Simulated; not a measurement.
## hypothetical GdSi3: parallel and opposed starts

Wanted: the moments of hypothetical GdSi3 and the energy of each order that was tried.

Program: an electronic-structure code. Level of theory: PBE with U = 6 eV on Gd f; plane-wave spin-polarised DFT, collinear, default PAW files, relaxation of atoms and cell. Results are calculated unless marked as measured.

Most raw output is cut from this account.

In doubt: couplings from runs with rigid moments are approximate, which bears on exchange couplings and what follows from them.

## (1) The starting structure

It takes space group Pm-3m (No. 221, cubic). The conventional cell has a = 4.435 Å, b = 4.435 Å, c = 4.435 Å, α = 90.00°, β = 90.00°, γ = 90.00°. Nearest to Gd lie 12 Si at 3.14 Å. Nearest to Si lie 4 Gd at 3.14 Å and 8 Si at 3.14 Å. invented: EuSn3 (Pm-3m) with Si for Sn, Gd for Eu. Farther neighbours are not listed.

## (2) A first, coarse relaxation

Cell and atoms are relaxed together, until forces and stress fall under their thresholds.

The input, input.yaml:

```yaml
crystal:
  lattice:
    - [4.434615, 0.0, 0.0]
    - [0.0, 4.434615, 0.0]
    - [0.0, 0.0, 4.434615]
  atoms:
    - { symbol: Gd, position: [0.0, 0.0, 0.0], spin: 7.0 }
    - { symbol: Si, position: [0.0, 0.5, 0.5] }
    - { symbol: Si, position: [0.5, 0.5, 0.0] }
    - { symbol: Si, position: [0.5, 0.0, 0.5] }
magnetization:
  spin_polarized: true
kpoints:
  mp_grid: { grid: [6, 6, 6] }
hamiltonian:
  xc: pbe
  hubbard:
    sites: [{ species: Gd, l: f, u_eff: 6.0 }]
    projectors: ortho-atomic
scf:
  occupations: { method: fermi_dirac, width: 0.1 }
  lower_state_search: "off"
relax:
  adjacent_minimum: "off"
  f_tol: 0.05
  max_steps: 40
  cell: { stress_tol: 0.5 }
```

Run with:

```bash
$ dft run input.yaml --threads 2 --pin off --max-ram 5120MiB --backend cpu --events-out ev --progress --plain --runs-dir out
```

It took 13 s on 2 threads of Arm Neoverse V1, shared host; peak memory 0.47 GiB.

The steps of the relaxation:

| step | energy less that of the first step (eV) | largest force component (eV/Å) | pressure (GPa) | volume (Å³) |
| --- | --- | --- | --- | --- |
| 1 | 0.0000 | 0.0000 | -10.22 | 87.21 |
| 2 | -0.5177 | 0.0000 | -2.31 | 75.07 |
| 3 | -0.5329 | 0.0000 | 0.80 | 72.13 |
| 4 | -0.5345 | 0.0000 | -0.01 | 72.84 |
| 5* | -0.5338 | 0.0000 | -0.03 | 72.84 |

Relaxation steps marked * repeat the geometry before them on a plane-wave basis chosen anew for their cell, so energy and pressure can jump there.

The run keeps the 48 symmetry operations that it works with, so distortions that break them were not tested.

| conventional cell, symmetrised | before | after | change |
| --- | --- | --- | --- |
| a (Å) | 4.435 | 4.176 | -5.8 % |
| b (Å) | 4.435 | 4.176 | -5.8 % |
| c (Å) | 4.435 | 4.176 | -5.8 % |
| volume (Å³/atom) | 21.80 | 18.21 | -16.5 % |

The relaxed structure:

```xyz
4
Lattice="4.1763 0.0000 0.0000 0.0000 4.1763 0.0000 0.0000 0.0000 4.1763" Properties=species:S:1:pos:R:3 pbc="T T T"
Gd    0.0000    0.0000    0.0000
Si    0.0000    2.0882    2.0882
Si    2.0882    2.0882    0.0000
Si    2.0882    0.0000    2.0882
```

The relaxation ends with a pressure of -0.03 GPa.

## (3) Relaxing the structure

This relaxation starts from the cell in which the run before ended, with a plane-wave basis chosen for that cell.

input.yaml, the sections that differ from step 2:

```yaml
crystal:
  lattice:
    - [4.17632279, 0.0, 0.0]
    - [0.0, 4.17632279, 0.0]
    - [0.0, 0.0, 4.17632279]
  atoms:
    - { symbol: Gd, position: [0.0, 0.0, 0.0], spin: 7.0 }
    - { symbol: Si, position: [0.0, 0.5, 0.5] }
    - { symbol: Si, position: [0.5, 0.5, 0.0] }
    - { symbol: Si, position: [0.5, 0.0, 0.5] }
kpoints:
  mp_grid: { grid: [10, 10, 10] }
relax:
  adjacent_minimum: "off"
  f_tol: 0.01
  max_steps: 60
  cell: {}
# magnetization, hamiltonian, scf: as in step 2
```

Wall time 26 s (2 threads); peak memory 0.56 GiB.

The steps of the relaxation:

| step | energy less that of the first step (eV) | largest force component (eV/Å) | pressure (GPa) | volume (Å³) |
| --- | --- | --- | --- | --- |
| 1 | 0.0000 | 0.0000 | -0.44 | 72.84 |
| 2 | -0.0003 | 0.0000 | 0.37 | 72.13 |
| 3 | -0.0006 | 0.0000 | 0.00 | 72.46 |
| 4* | -0.0005 | 0.0000 | 0.00 | 72.46 |

Relaxation steps marked * repeat the geometry before them on a plane-wave basis chosen anew for their cell, so energy and pressure can jump there.

Forces are held to the 48 operations that the run works with; a distortion that breaks them can't arise in this run.

| conventional cell, symmetrised | before | after | change |
| --- | --- | --- | --- |
| a (Å) | 4.176 | 4.169 | -0.2 % |
| b (Å) | 4.176 | 4.169 | -0.2 % |
| c (Å) | 4.176 | 4.169 | -0.2 % |
| volume (Å³/atom) | 18.21 | 18.11 | -0.5 % |

## (4) Order 1, typed as ferro +

The first start has every moment pointing the same way.

input.yaml, the sections that differ from step 3:

```yaml
crystal:
  lattice:
    - [4.16892049, 0.0, 0.0]
    - [0.0, 4.16892049, 0.0]
    - [0.0, 0.0, 4.16892049]
  atoms:
    - { symbol: Gd, position: [0.0, 0.0, 0.0], spin: 7.0 }
    - { symbol: Si, position: [0.0, 0.5, 0.5] }
    - { symbol: Si, position: [0.5, 0.5, 0.0] }
    - { symbol: Si, position: [0.5, 0.0, 0.5] }
scf:
  occupations: { method: fermi_dirac, width: 0.1 }
checkpoint:
  write: ground.run
  compress: false
  write_wavefunctions: false
  write_every: 100000
# magnetization, kpoints, hamiltonian: as in step 3
# relax: removed
```

Run time: 8 s. Hardware: 2 threads; peak memory 0.54 GiB; 15 s of CPU time.

Site moment by atom:

| atom | site moment (μB) |
| --- | --- |
| Gd1 | 7.02 |
| Si2 | -0.03 |
| Si3 | -0.03 |
| Si4 | -0.03 |

The run ends ferromagnetic, with moments up to 7.02 μB.

## (5) Run 2 (antiferro q=(1/2,1/2,1/2) +−)

Wavevectors q are in fractions of the reciprocal vectors of the first cell as typed.

Now an order with opposed moments, at the same cutoff and smearing.

This order needs a doubled cell of 8 atoms.

input.yaml, the sections that differ from step 4:

```yaml
crystal:
  lattice:
    - [8.33784098, 0.0, 0.0]
    - [4.16892049, 4.16892049, 0.0]
    - [4.16892049, 0.0, 4.16892049]
  atoms:
    - { symbol: Gd, position: [0.0, 0.0, 0.0], spin: 7.0 }
    - { symbol: Gd, position: [0.5, 0.0, 0.0], spin: -7.0 }
    - { symbol: Si, position: [0.5, 0.5, 0.5] }
    - { symbol: Si, position: [0.0, 0.5, 0.5] }
    - { symbol: Si, position: [0.0, 0.5, 0.0] }
    - { symbol: Si, position: [0.5, 0.5, 0.0] }
    - { symbol: Si, position: [0.0, 0.0, 0.5] }
    - { symbol: Si, position: [0.5, 0.0, 0.5] }
kpoints:
  mp_grid: { grid: [5, 10, 10] }
# magnetization, hamiltonian, scf, checkpoint: as in step 4
```

Run time: 11 s. Hardware: 2 threads; peak memory 0.73 GiB.

Site moment by atom:

| atom | site moment (μB) |
| --- | --- |
| Gd1 | 7.03 |
| Gd2 | -7.03 |
| Si3 | 0.00 |
| Si4 | 0.00 |
| Si5 | 0.00 |
| Si6 | 0.00 |
| Si7 | 0.00 |
| Si8 | 0.00 |

The run ends antiferromagnetic, with moments up to 7.03 μB, 1.19 meV an atom below the first run in free energy.

## (6) Start 3: antiferro q=(0,0,1/2) +−

A self-consistent run from these starting moments shows which magnetic state they lead to.

This order needs a doubled cell of 8 atoms.

This run holds the same structure in another cell (a 8.338 → 4.169 Å, b 5.896 → 4.169 Å, c 5.896 → 8.338 Å, α 60.0 → 90.0°, β 45.0 → 90.0°, γ 45.0 → 90.0°).

input.yaml, the sections that differ from step 5:

```yaml
crystal:
  lattice:
    - [4.16892049, 0.0, 0.0]
    - [0.0, 4.16892049, 0.0]
    - [0.0, 0.0, 8.33784098]
  atoms:
    - { symbol: Gd, position: [0.0, 0.0, 0.0], spin: 7.0 }
    - { symbol: Gd, position: [0.0, 0.0, 0.5], spin: -7.0 }
    - { symbol: Si, position: [0.0, 0.5, 0.25] }
    - { symbol: Si, position: [0.0, 0.5, 0.75] }
    - { symbol: Si, position: [0.5, 0.5, 0.0] }
    - { symbol: Si, position: [0.5, 0.5, 0.5] }
    - { symbol: Si, position: [0.5, 0.0, 0.25] }
    - { symbol: Si, position: [0.5, 0.0, 0.75] }
kpoints:
  mp_grid: { grid: [10, 10, 5] }
# magnetization, hamiltonian, scf, checkpoint: as in step 5
```

Run time: 25 s. Hardware: 2 threads; peak memory 0.99 GiB; 49 s of CPU time.

Site moment by atom:

| atom | site moment (μB) |
| --- | --- |
| Gd1 | 7.05 |
| Gd2 | -7.05 |
| Si3 | 0.00 |
| Si4 | 0.00 |
| Si5 | -0.03 |
| Si6 | 0.03 |
| Si7 | 0.00 |
| Si8 | 0.00 |

The run ends antiferromagnetic, with moments up to 7.05 μB, 3.33 meV an atom below the first run in free energy.

## (7) Run 4 (antiferro q=(0,1/2,1/2) +−)

The density is converged from the given moments; the state reached depends on that start.

The cell is doubled to 8 atoms to hold this order.

This run holds the same structure in another cell (b 4.169 → 8.338 Å, c 8.338 → 5.896 Å, α 90.0 → 45.0°).

input.yaml, the sections that differ from step 6:

```yaml
crystal:
  lattice:
    - [4.16892049, 0.0, 0.0]
    - [0.0, 8.33784098, 0.0]
    - [0.0, 4.16892049, 4.16892049]
  atoms:
    - { symbol: Gd, position: [0.0, 0.0, 0.0], spin: 7.0 }
    - { symbol: Gd, position: [0.0, 0.5, 0.0], spin: -7.0 }
    - { symbol: Si, position: [0.0, 0.0, 0.5] }
    - { symbol: Si, position: [0.0, 0.5, 0.5] }
    - { symbol: Si, position: [0.5, 0.25, 0.0] }
    - { symbol: Si, position: [0.5, 0.75, 0.0] }
    - { symbol: Si, position: [0.5, 0.75, 0.5] }
    - { symbol: Si, position: [0.5, 0.25, 0.5] }
kpoints:
  mp_grid: { grid: [10, 5, 10] }
# magnetization, hamiltonian, scf, checkpoint: as in step 6
```

The job ended after 28 s (2 threads; peak memory 1.1 GiB; 54 s of CPU time).

The run ends antiferromagnetic, with moments up to 7.04 μB, 2.22 meV an atom below the first run in free energy.

## (8) The states side by side

Lowest of the starts tried; no proof of the ground state. Ranking, by row:

| typed order | final state | order kept | energy over the lowest (meV an atom) | energy (meV a magnetic atom) | largest moment (μB) | net moment (μB a cell) | atoms |
| --- | --- | --- | --- | --- | --- | --- | --- |
| antiferro q=(0,0,1/2) +- | antiferromagnetic | yes | 0 | 0 | 7.048 | 0 | 8 |
| antiferro q=(0,1/2,1/2) +- | antiferromagnetic | yes | 1.114 | 4.456 | 7.042 | 0 | 8 |
| antiferro q=(1/2,1/2,1/2) +- | antiferromagnetic | yes | 2.146 | 8.583 | 7.035 | 0 | 8 |
| ferro + | ferromagnetic | yes | 3.334 | 13.34 | 7.017 | 7.004 | 4 |

## (9) Do the couplings give these energies?

Couplings from a run on the lowest state (rigid moments), for some of the shells:

| pair | distance (Å) | mean J (meV) | range within the shell (meV) |
| --- | --- | --- | --- |
| Gd–Gd | 4.17 | 0.0377 | 0.070 |
| Gd–Gd | 5.90 | -0.529 | 0.022 |
| Gd–Gd | 7.22 | -0.316 | 0 |
| Gd–Gd | 8.34 | 0.0233 | 0.0068 |
| Gd–Gd | 9.32 | -0.0158 | 0 |

With E = −Σ J e·e over ordered pairs, summed pair by pair out to 10.21 Å, the orders cost (meV a magnetic atom):

| typed order | self-consistent | from the couplings |
| --- | --- | --- |
| antiferro q=(0,0,1/2) +- | 0.0 | 0.0 |
| antiferro q=(0,1/2,1/2) +- | 4.5 | 5.2 |
| antiferro q=(1/2,1/2,1/2) +- | 8.6 | 7.8 |
| ferro + | 13.3 | 13.1 |

## (10) Summary of results

| Property | Result |
| --- | --- |
| lowest state found | antiferromagnetic (typed antiferro q=(0,0,1/2) +−) |
| largest site moment in that state | 7.05 μB |
| net moment a cell in that state | 0 μB |
| next state | antiferromagnetic, 4.46 meV a magnetic atom higher |

Of the runs that finished, the antiferromagnetic state from the start «antiferro q=(0,0,1/2) +−» lies lowest, with moments up to 7.05 μB, 4.5 meV a magnetic atom below the next, another antiferromagnetic state. The moments on Gd change by no more than 1 % between the orders, so they keep their size. A coupling run on the lowest state with moments reads a negative rotation (-0.72 meV a cell at q = (0.00, 0.10, 0.00) of its cell, a point of a coarse mesh), so another order, collinear or not, may lie lower; for orders in the ranking the self-consistent energies outweigh this reading. The couplings rank the orders as the self-consistent runs do; the largest miss is 0.822 meV, on an order at 8.58 meV. Over both relaxations the volume changed by -16.9 %. The shortest Gd–Gd distance went from 4.43 to 4.17 Å.

What this leaves open: Only free energies at a smearing of 0.1 eV are compared; with states at the Fermi level the differences shift at zero width. Only the starts of this study were tried, which is no proof of the ground state: further patterns and wavevectors are not in the ranking. The 4f shell is half filled, so it carries no orbital moment to first order.

[Logs and program files are shortened in this print: banners, set-up blocks, solver, clock and traceback lines can be left out without a mark of their own.]

[Logs are printed without paths, hosts, clocks, repeated set-up lines and the standing remarks that a program may print on its own settings, such as how far it seeks lower states.]

[Hosts, paths, dates, database ids (printed as entryN), source tags and the programs' standing remarks are cut or masked in the printed files.]

[Where a cell is said to come from a database of computed structures, the database is the Materials Project.]
